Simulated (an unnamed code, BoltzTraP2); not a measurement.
**Carriers in BN**

How do electrons and holes move in BN? Find the band edges, their curvature and the transport coefficients against doping.

Calculated with the unnamed code; DFT PBE, scalar-relativistic, plane waves, PAW.

## Step 1: Starting point

The structure is hexagonal, space group P6_3mc (No. 186). Conventional cell: a = 2.554 Å, b = 2.554 Å, c = 4.227 Å, α = 90.00°, β = 90.00°, γ = 120.00°. B has 4 N at 1.57 to 1.58 Å nearest. Nearest to N lie 4 B at 1.57 to 1.58 Å. Farther neighbours and most contacts between anions are not listed.

## Step 2: A first look on a coarse mesh

A cheap first run: it tells metal from semiconductor and sets the mesh and the occupations of what follows.

input.yaml

```yaml
crystal:
  lattice:
    - [2.55394, 0.0, 0.0]
    - [-1.27697, 2.211777, 0.0]
    - [0.0, 0.0, 4.226855]
  atoms:
    - { symbol: B, position: [0.666667, 0.333333, 0.999724] }
    - { symbol: B, position: [0.333333, 0.666667, 0.499724] }
    - { symbol: "N", position: [0.666667, 0.333333, 0.625276] }
    - { symbol: "N", position: [0.333333, 0.666667, 0.125276] }
kpoints:
  mp_grid: { grid: [9, 9, 4] }
hamiltonian:
  xc: pbe
scf:
  occupations: { method: gaussian, width: 0.1 }
output:
  forces: true
  stress: true
  eigenvalues: true
```

Command:

```console
dft run input.yaml --threads 2 --pin off --max-ram 5120MiB --backend cpu --events-out ev --progress --plain --runs-dir out
```

Numbers of over 12 decimals in the logs are rounded to 6 here.

The log of the run:

```text
Warning: the atoms were moved onto the symmetric positions of the space group found under crystal.symmetry.tolerance 1.0e-5 (fractional; no operation is sought that the atoms, as they stand in a round, miss by more than twice it, and no atom is moved by as much as it), and the run uses the moved positions. Before a round's move an operation carried an atom to 2.55e-6 Å from where it should land, the largest such dist [...]
Engine: dft, aarch64-unknown-linux-gnu
Pseudopotentials: kind: paw
Pseudopotential: B, paw, valence charge 3, recommended cutoff 420 eV (normal), B.paw
Pseudopotential: N, paw, valence charge 5, recommended cutoff 420 eV (normal), N.paw
Functional definition: PBE
  parameter kappa = 0.804
  parameter beta = 0.066725
  exchange = pbe_x(kappa = kappa, mu = beta*pi^2/3)
  correlation = pbe_c(beta = beta)
Crystal: 4 atoms, lattice volume = 23.876 Å³
Basis set: ecut = 420 eV, 465 PW (Γ), exchange–correlation on 36×36×60 points (8 copies of the dense FFT grid, shifted against one another)
Bands: 12, of which v1, the nominal top of the filled ones, is band 8 counted from 1 (7 counted from 0)
Symmetry: 12 space group operations
Space group: P63mc (ITA 186), of the structure as read, at distance tolerance 2.9e-5 Å
k-points: 36 of 324 (time reversal used)
Non-local potential: B, projectors of the file, l = 0: 2, l = 1: 2, l = 2: 1
Non-local potential: N, projectors of the file, l = 0: 2, l = 1: 2, l = 2: 1
PAW form: soft (Blöchl's): semilocal exchange-correlation on the pseudo side does not see the compensation charge
PAW one-centre angular grid: B, 110 points (default); XC on 64 Gauss nodes
PAW one-centre angular grid: N, 110 points (default); XC on 64 Gauss nodes
Initial density: superposition of atomic densities (neutral atoms: chi_scale 0, normalization atom), corrected by the library's trained network
Initial wavefunctions: pseudopotential atomic-orbital guess
Functional: x = pbe(κ = 0.804, μ = 0.219515), c = pbe(β = 0.066725)
SCF iter   1: F=—  HF=-1084.482613 eV  |F-HF|=—  |Δ(HF+E_count)|=         —  Δρ=2.70e-3  dr2=8.98e-4  ethr=1.77e-3  ⟨swp⟩=4.7  Hψ=2224  notcnv=0
preconditioner: auto → none  [insulator: Δε(μ)=5.198 eV  Ē_g=17.515 eV  σ=0.100 eV  W_gap=1.00  n_scr=2 (ndim 8)  ℏωp=30.4 eV  f_vac=0.000  D(μ)=0.00/eV (n_scr^D=0)  ε∞_Penn≈4.0]
SCF iter   2: F=—  HF=-1084.482773 eV  |F-HF|=—  |Δ(HF+E_count)|=   1.60e-4  Δρ=9.66e-4  dr2=1.08e-4  ethr=5.61e-6  ⟨swp⟩=2.2  Hψ=990  notcnv=0
SCF iter   3: F=—  HF=-1084.482878 eV  |F-HF|=—  |Δ(HF+E_count)|=   1.05e-4  Δρ=4.76e-4  dr2=1.61e-5  ethr=6.77e-7  ⟨swp⟩=2.9  Hψ=773  notcnv=0
SCF iter   4: F=—  HF=-1084.482930 eV  |F-HF|=—  |Δ(HF+E_count)|=   5.20e-5  Δρ=7.92e-5  dr2=4.97e-7  ethr=1.00e-7  ⟨swp⟩=2.3  Hψ=698  notcnv=0
iter 5 did not close the SCF: its close was put off for the readings that it lacked (scf_convergence_deferred on its scf_iter line)
SCF iter   5: F=-1084.482932 eV  HF=-1084.482932 eV  |F-HF|=1.86e-8  |Δ(HF+E_count)|=   1.64e-6  Δρ=9.11e-6  dr2=6.59e-9  ethr=3.10e-9  ⟨swp⟩=2.1  Hψ=713  notcnv=0
SCF iter   6: F=-1084.482932 eV  HF=-1084.482932 eV  |F-HF|=1.69e-10  |Δ(HF+E_count)|=   2.07e-8  Δρ=8.43e-7  dr2=6.54e-11  ethr=4.12e-11  ⟨swp⟩=1.5  Hψ=1303  notcnv=0
SCF 1 converged in 6 iterations: F = -1084.482932 eV  dr2 = 6.54e-11
  greatest PAW one-centre occupation: 0.787 electrons in one spin orbital (limit 2), on the N atom at site 3 (counted from 0), in its partial waves of l = 0
SCF converged after 6 iterations
Free energy (F): -1084.482932 eV
Harris-Foulkes:  -1084.482932 eV  (|F-HF|=1.69e-10)
Internal energy: -1084.482932 eV  (E = F + TS)
E sigma→0 (E₀):  -1084.482932 eV
Fermi energy:    13.774799 eV
--- Per-component energies (eV) ---
  E_band       = 51.035516
  E_kinetic    = 370.138462
  E_local      = -354.554632  (includes V_loc(G=0)·N_el)
  E_nonlocal   = 113.041906
  E_hartree    = 99.651155
  E_xc         = -186.642382
  E_vxc        = -232.133734  (∫ρ·V_xc dr)
  E_paw        = -412.786283  (= ΣΔE_a)
  E_vpaw       = -44.759016  (= ΣTr[D̂ρ^β])
  E_aug_tail   = 0.000203  (compensation charges beyond the density's cutoff)
  E_ewald      = -713.331361
  E_smearing   = -0.000000  (= −TS)
  E_closure    = 0.000000  (closes the sum)
  Σ components = -1084.482932   (vs F -1084.482932, Δ=0.00e0)
--- Forces (eV/Å), atoms counted from 1 ---
  atom   1  B      0.00000000     0.00000000     0.01694240
  atom   2  B      0.00000000     0.00000000     0.01694240
  atom   3  N      0.00000000     0.00000000    -0.01694280
  atom   4  N     -0.00000000     0.00000000    -0.01694280
  max |Σ_I F_I| component: 8.04e-7 eV/Å
--- Stress (GPa, compression-positive) ---
        0.200372       0.000000      -0.000000
        0.000000       0.200372       0.000000
        0.000000       0.000000      -0.527782
  P = ⅓ Tr σ = -0.0423 GPa (-0.423 kbar)
--- Band table (eV; the first three rows and the last of 36) ---
  k-point 0: bands = [... 4 lower, 9.0699, 10.8946, 11.1680, 11.1680, 19.5147, 19.5147, 19.7035, 20.5774]
  k-point 1: bands = [... 4 lower, 9.3270, 9.3270, 10.7957, 10.7957, 19.9488, 19.9488, 20.3337, 20.5771]
  k-point 2: bands = [... 4 lower, 10.0061, 10.0061, 10.0061, 10.0061, 20.5753, 20.5753, 21.0554, 21.0554]
  k-point 35: bands = [... 4 lower, 3.5220, 3.5220, 8.1576, 8.1576, 20.4170, 20.4170, 21.3126, 21.3126]
```

The job ended after 5 s (2 threads of Arm Neoverse V2, shared host; peak memory 0.24 GiB; 1.6 s of CPU time).

In the SCF lines HF is the Harris–Foulkes energy and dr2 the Hartree energy of the density residual, in eV; the loop may stop once dr2 is under the threshold and the program's other checks hold. Hψ counts applications of the Hamiltonian.

A gap read on the k-mesh alone can miss the band edges.

This step gave:

```yaml
free_energy: -1084.4829 eV
pressure: -0.04235 GPa
energy_per_atom: -271.1207 eV
volume_per_atom: 5.969 Å³
vbm_k: 0, 0, 0
cbm_k: 0.3333, 0.3333, 0
gap_on_the_ground_state_mesh: 5.214 eV
direct_gap_on_the_ground_state_mesh: 8.230 eV
```

The cell starts near rest (0.0 GPa), and the mesh shows a gap of 5.21 eV.

## Step 3: Relaxing the structure

Band edges move by tens of meV for each per cent of volume, so cell and ions are relaxed before anything is read from the bands.

input.yaml, the sections that differ from step 2:

```yaml
kpoints:
  mp_grid: { grid: [12, 12, 6] }
scf:
  occupations: { method: gaussian, width: 0.02 }
output:
  forces: true
  stress: true
  eigenvalues: true
  write_density: true
  write_potential: true
  elf: true
  volumetric_format: npy
relax:
  adjacent_minimum: "off"
  f_tol: 0.005
  max_steps: 80
  cell: { stress_tol: 0.05 }
# crystal, hamiltonian: as in step 2
```

The log of the run:

```text
[...]
Crystal: 4 atoms, lattice volume = 23.876 Å³
Basis set: ecut = 420 eV, 465 PW (Γ), exchange–correlation on 36×36×60 points (8 copies of the dense FFT grid, shifted against one another)
Bands: 12, of which v1, the nominal top of the filled ones, is band 8 counted from 1 (7 counted from 0)
Symmetry: 12 space group operations
[...]
k-points: 76 of 864 (time reversal used)
[...]
SCF iter   1: F=—  HF=-1084.482541 eV  |F-HF|=—  |Δ(HF+E_count)|=         —  Δρ=2.71e-3  dr2=9.05e-4  ethr=1.77e-3  ⟨swp⟩=5.1  Hψ=5107  notcnv=0
[...]
SCF iter   6: F=-1084.482856 eV  HF=-1084.482856 eV  |F-HF|=2.42e-10  |Δ(HF+E_count)|=   5.10e-8  Δρ=1.10e-6  dr2=1.16e-10  ethr=8.71e-11  ⟨swp⟩=5.0  Hψ=4852  notcnv=0
SCF 1 converged in 6 iterations: F = -1084.482856 eV  dr2 = 1.16e-10
[...]
relax step   1: F+E_penalty+E_count = -1084.48285607 eV  Δ(F+E_penalty+E_count) = +0.000e0 eV  max|allowed force component| = 1.631e-2 eV/Å  Δτ_max = 0.0000 Å  P = -0.043 GPa  Ω = 23.876 Å³  (6 SCF iters, dr2 threshold 1.00e-7 eV, accepted)
Crystal: 4 atoms, lattice volume = 23.875 Å³
[...]
iter 1 solved again at ethr=1.73e-8 eV; its pass at ethr=3.10e-3 eV (dr2=2.76e-6 eV) is discarded
[...]
SCF iter   3: F=-1084.482898 eV  HF=-1084.482898 eV  |F-HF|=3.98e-8  |Δ(HF+E_count)|=   2.83e-8  Δρ=2.13e-5  dr2=6.34e-8  ethr=2.50e-9  ⟨swp⟩=9.0  Hψ=6548  notcnv=0
SCF 2 converged in 3 iterations: F = -1084.482898 eV  dr2 = 6.34e-8
relax step   2: F+E_penalty+E_count = -1084.48289816 eV  Δ(F+E_penalty+E_count) = -4.209e-5 eV  max|allowed force component| = 4.463e-3 eV/Å  Δτ_max = 0.0005 Å  P = -0.015 GPa  Ω = 23.875 Å³  energy of the carried Pulay correction = +6.667e-6 eV  (3 SCF iters, dr2 threshold 4.00e-7 eV, accepted)
[...]
SCF iter   2: F=-1084.482906 eV  HF=-1084.482906 eV  |F-HF|=1.56e-8  |Δ(HF+E_count)|=   3.05e-6  Δρ=1.89e-5  dr2=3.57e-8  ethr=5.76e-10  ⟨swp⟩=5.7  Hψ=5343  notcnv=0
SCF 3 converged in 2 iterations: F = -1084.482906 eV  dr2 = 3.57e-8
relax step   3: F+E_penalty+E_count = -1084.48290571 eV  Δ(F+E_penalty+E_count) = -7.550e-6 eV  max|allowed force component| = 1.029e-3 eV/Å  Δτ_max = 0.0001 Å  P = -0.013 GPa  Ω = 23.875 Å³  energy of the carried Pulay correction = +8.296e-6 eV  (2 SCF iters, dr2 threshold 9.22e-8 eV, accepted)
[...]
SCF iter   4: F=-1084.482906 eV  HF=-1084.482906 eV  |F-HF|=1.07e-11  |Δ(HF+E_count)|=  2.02e-11  Δρ=5.51e-7  dr2=1.92e-11  ethr=1.00e-12  ⟨swp⟩=4.0  Hψ=4377  notcnv=0
SCF 4 converged in 4 iterations: F = -1084.482906 eV  dr2 = 1.92e-11
[...]
relax step   4: F+E_penalty+E_count = -1084.48290554 eV  Δ(F+E_penalty+E_count) = +1.749e-7 eV  max|allowed force component| = 9.072e-4 eV/Å  Δτ_max = 0.0000 Å  P = -0.014 GPa  Ω = 23.875 Å³  stress off target by 2.44e-2 GPa  SCF on the basis re-selected at this cell (its energy is not comparable with the rows above)  (4 SCF iters)
basis re-selected at this cell: Δ(F+E_penalty+E_count) = +1.749e-7 eV, ΔP = -0.001 GPa vs the last step (what re-selecting the basis moved, of the pressure what is left beyond the Pulay correction that the steps carried, after the strain that the cell walked since its last selection, with what the two solves' SCF thresholds leave and, on support functions, any second-order correction that the steps lacked; it is no m [...]
SCF converged after 4 iterations
Free energy (F): -1084.482906 eV
[...]
Internal energy: -1084.482906 eV  (E = F + TS)
E sigma→0 (E₀):  -1084.482906 eV
Fermi energy:    13.778388 eV
[...]
--- Forces (eV/Å), atoms counted from 1 ---
  atom   1  B     -0.00000000     0.00000000     0.00090691
  atom   2  B      0.00000000    -0.00000000     0.00090691
  atom   3  N     -0.00000000    -0.00000000    -0.00090740
  atom   4  N      0.00000000     0.00000000    -0.00090740
  max |Σ_I F_I| component: 9.77e-7 eV/Å
--- Stress (GPa, compression-positive) ---
       -0.024388       0.000000      -0.000000
       -0.000000      -0.024388      -0.000000
       -0.000000      -0.000000       0.007459
  P = ⅓ Tr σ = -0.0138 GPa (-0.138 kbar)
--- Band table (eV; the first three rows and the last of 76) ---
  k-point 0: bands = [... 4 lower, 9.0624, 10.9045, 11.1647, 11.1647, 19.5095, 19.5095, 19.7234, 20.5620]
  k-point 1: bands = [... 4 lower, 9.1786, 10.0144, 10.9902, 10.9902, 19.7074, 19.7074, 20.0907, 20.5617]
  k-point 2: bands = [... 4 lower, 9.5104, 9.5104, 10.5455, 10.5455, 20.2564, 20.2564, 20.4828, 20.5645]
  k-point 75: bands = [... 4 lower, 3.5218, 3.5218, 8.1657, 8.1657, 20.4225, 20.4225, 21.3258, 21.3258]
--- Relaxed structure (3 steps of the walk, 3 accepted, 1 SCFs on fresh bases) ---
  F+E_penalty+E_count = -1084.48290554 eV   max|allowed force component| = 9.072e-4 eV/Å   (the final SCF, on the basis selected at the relaxed cell)
  cell:  # Å, volume = 23.8752 Å³
    - [2.554580, 0.0, 0.0]
    - [-1.277290, 2.212331, 0]
    - [0.0, 0, 4.224515]
  atoms:
    - { symbol: B, position: [0.666667, 0.333333, 0.999806] }
    - { symbol: B, position: [0.333333, 0.666667, 0.499806] }
    - { symbol: N, position: [0.666667, 0.333333, 0.625194] }
    - { symbol: N, position: [0.333333, 0.666667, 0.125194] }
```

Run time: 4.8 s. Hardware: 2 threads; peak memory 0.3 GiB.

Little changed from the start: no atom moved by 0.005 Å and no cell edge by 0.1 %.

This step gave:

| Quantity | Value |
| --- | --- |
| pressure | -0.01377 GPa |
| gap on the ground-state mesh | 5.227 eV |
| direct gap on the ground-state mesh | 8.245 eV |

Valence density in the ac plane at fractional y = 0.333, with atoms of B and N within 0.2 Å of it. It is the smooth field of the valence electrons, not physical close to the nuclei.

Ten even steps from '_' (0.1 e/Å³) to '@' (3.7 e/Å³):
```
__________......____......
____________............__
____________....::::::..__
____________..::----::..__
____________..--====--::..
__________..--++####**--..
..______..::==##@@@@%%++::
..______..::++%%@@@@@@**--
::..__....--++%%@@@@@@**--
....__....::==**%%%%##++--
....____....::--==++==--::
__________......::::......
__________________________
__________________________
__________________________
__________________________
__........________________
............____________..
..::::::::................
::::::::::::..............
............::....__......
................____......
```
Columns run along a (2.6 Å), rows up along c (4.2 Å). Atoms in or near the plane, at fractional coordinates: B at (0.67, 0.00), N at (0.67, 0.63).

ELF in the ac plane at fractional y = 0.333, with atoms of B and N within 0.2 Å of it. It is the smooth field of the valence electrons, not physical close to the nuclei.

Ten even steps from '_' (0.00) to '@' (0.92):
```
++++====++++--..______::==
::::::::::----------------
....____..--++##%%@@%%**--
::______..==##@@@@@@@@%%++
--..____::++%%@@@@@@@@%%**
++::....==**%%%%%%%%%%%%##
**--..::++##%%**----++##%%
##==::--##%%%%++..__--##%%
%%++--==##@@%%**::..==%%@@
%%++--==##@@@@##++++##%%@@
##==--==**%%%%%%####%%%%%%
++--::--==**############**
::::::::::----========----
..::----::................
::--====::..____________..
--==++++==::..________..::
++++****++==--::......::--
************++--::::--==++
############**==::::--**##
%%%%####%%%%##==....::**%%
%%######%%%%**::____..++%%
####****####==..______--**
```
Columns run along a (2.6 Å), rows up along c (4.2 Å). Atoms in or near the plane, at fractional coordinates: B at (0.67, 0.00), N at (0.67, 0.63).

Electrostatic potential energy in the ac plane at fractional y = 0.333, with atoms of B and N within 0.2 Å of it. With pseudopotentials it is smooth inside the atoms' cores, unlike the true potential.

Ten even steps from '0' (-51 eV) to '9' (13 eV):
```
9999985200147
9999986422368
9999998765689
9999999888899
9999999766789
9999997532469
9999985200147
9999984000037
9988985100037
9888886311258
8888898654679
9888899988899
9988999999999
9999999999999
9999999999999
9999999999999
9999999999999
9988999988899
9888898765689
9888887422368
9999985200147
8999974100037
```
Columns run along a (2.6 Å; values clipped at the 3rd and 97th percentile), rows up along c (4.2 Å). Atoms in or near the plane, at fractional coordinates: B at (0.67, 0.00), N at (0.67, 0.63).

## Step 4: Tighter thresholds

The runs that follow take small differences, which need a base closer to rest than an ordinary relaxation gives.

input.yaml

```yaml
crystal:
  lattice:
    - [2.5545802336, 0.0, 0.0]
    - [-1.2772901168, 2.2123313783, 0.0]
    - [0.0, 0.0, 4.224514613]
  atoms:
    - { symbol: B, position: [0.6666666667, 0.3333333333, 0.9998058472] }
    - { symbol: B, position: [0.3333333333, 0.6666666667, 0.4998058472] }
    - { symbol: "N", position: [0.6666666667, 0.3333333333, 0.6251941528] }
    - { symbol: "N", position: [0.3333333333, 0.6666666667, 0.1251941528] }
kpoints:
  mp_grid: { grid: [12, 12, 6] }
hamiltonian:
  xc: pbe
scf:
  occupations: { method: fixed }
output:
  forces: true
  stress: true
  eigenvalues: true
relax:
  adjacent_minimum: "off"
  f_tol: 0.001
  max_steps: 60
  cell: { stress_tol: 0.01 }
```

The log of the run:

```text
[...]
Crystal: 4 atoms, lattice volume = 23.875 Å³
Basis set: ecut = 420 eV, 465 PW (Γ), exchange–correlation on 36×36×60 points (8 copies of the dense FFT grid, shifted against one another)
Bands: 12, of which v1, the nominal top of the filled ones, is band 8 counted from 1 (7 counted from 0)
Symmetry: 12 space group operations
[...]
k-points: 76 of 864 (time reversal used)
[...]
--- Relaxed structure (2 steps of the walk, 2 accepted, 1 SCFs on fresh bases) ---
[...]
cell:  # Å, volume = 23.8747 Å³
    - [2.554541, 0.0, 0]
    - [-1.277271, 2.212297801248, 0]
    - [0.0, 0, 4.224554]
  atoms:
    - { symbol: B, position: [0.666667, 0.333333, 0.999806] }
    - { symbol: B, position: [0.333333, 0.666667, 0.499806] }
    - { symbol: N, position: [0.666667, 0.333333, 0.625194] }
    - { symbol: N, position: [0.333333, 0.666667, 0.125194] }
[key lines of the parts left out:]
SCF converged after 5 iterations
Free energy (F): -1084.482897 eV
Fermi energy:    11.165073 eV
P = ⅓ Tr σ = -0.0063 GPa (-0.063 kbar)
```

Wall time 3.5 s (2 threads); peak memory 0.29 GiB.

Little changed from the start: no atom moved by 0.005 Å and no cell edge by 0.1 %.

Numbers from this step:

- pressure: -0.006257 GPa

(Part 1 of 4 ends here.)

[Launcher and loader lines and one remark on files are left out of these logs.]

[Logs are printed without paths, hosts, clocks, repeated set-up lines and the standing remarks that a program may print on its own settings, such as how far it seeks lower states.]

[Hosts, paths, dates, database ids (printed as entryN), source tags and the programs' standing remarks are cut or masked in the printed files.]
